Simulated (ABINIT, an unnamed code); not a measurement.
Diamond (Fd-3m, 2 atoms a cell), treated twice.

```xyz
2
Lattice="0.0000 1.7834 1.7834 1.7834 0.0000 1.7834 1.7834 1.7834 0.0000" Properties=species:S:1:pos:R:3 pbc="T T T"
C     0.0000    0.0000    0.0000
C     0.8917    0.8917    0.8917
```

The cell and positions come from the Crystallography Open Database and are kept as given unless a step says otherwise.

The first (ABINIT, G0W0 on LDA, norm-conserving files, 6×6×6 mesh, 33 bands, screening to 141.5 eV, Godby-Needs plasmon pole) moved the gap on the mesh from 4.16 eV to 5.52 eV.

What gap does the second give (ABINIT, G0W0 on LDA, norm-conserving files, 6×6×6 mesh, 33 bands, screening to 141.5 eV, contour deformation)?

5.54 eV, that is +0.02 eV from the first. These two treatments agree here; that need not hold for other pole counts or grids.

In the G0W0 run levels were corrected at 2 k points alone, so a gap called «on the mesh» is the least over those, and an edge elsewhere would be missed.

The 6×6×6 mesh is coarse for this cell, which bears on the long-range parts of exchange and screening.

Wall times in the study that this comes from, which may hold more runs than are used here (ABINIT, LDA, C, 2 atoms, cutoff 37 Ha), all on 1 thread of Arm Neoverse V2, shared host:

| run | k-mesh | bands | screening cutoff | frequencies | wall time |
| --- | --- | --- | --- | --- | --- |
| SCF | 10×10×10 | – | – | – | 5.9 s |
| states at fixed density | 6×6×6 | 82 | – | – | 17 s |
| screening | 6×6×6 | 33 | 5.2 Ha | plasmon pole | 12 s |
| G0W0 self-energy | 6×6×6 | 33 | 5.2 Ha | plasmon pole | 2.7 s |
| screening | 6×6×6 | 33 | 5.2 Ha | – | 14 s |
| G0W0 self-energy | 6×6×6 | 33 | 5.2 Ha | contour deformation | 2.4 s |

Each time is that of one step. Some steps read the files of earlier runs, which need not all be listed here.

[Paths, hosts, dates, memory and timing lines, banners, echoed tables and standing remarks are left out of the program output.]

[Logs are printed without paths, hosts, clocks, repeated set-up lines and the standing remarks that a program may print on its own settings, such as how far it seeks lower states.]

[Runs of the session that timed out or met a known fault of the program may be left out.]

[Hosts, paths, dates, database ids (printed as entryN), source tags and the programs' standing remarks are cut or masked in the printed files.]

[G0W0 gaps are taken among the corrected bands and points alone; a level outside them can change the order at an edge.]

[Where the unnamed code stands beside ABINIT at settings called matched, ABINIT's density can come from a denser mesh and the files from another edition; pairs whose starting gaps differed by over 0.03 eV were left out, so agreement reads better than it is.]
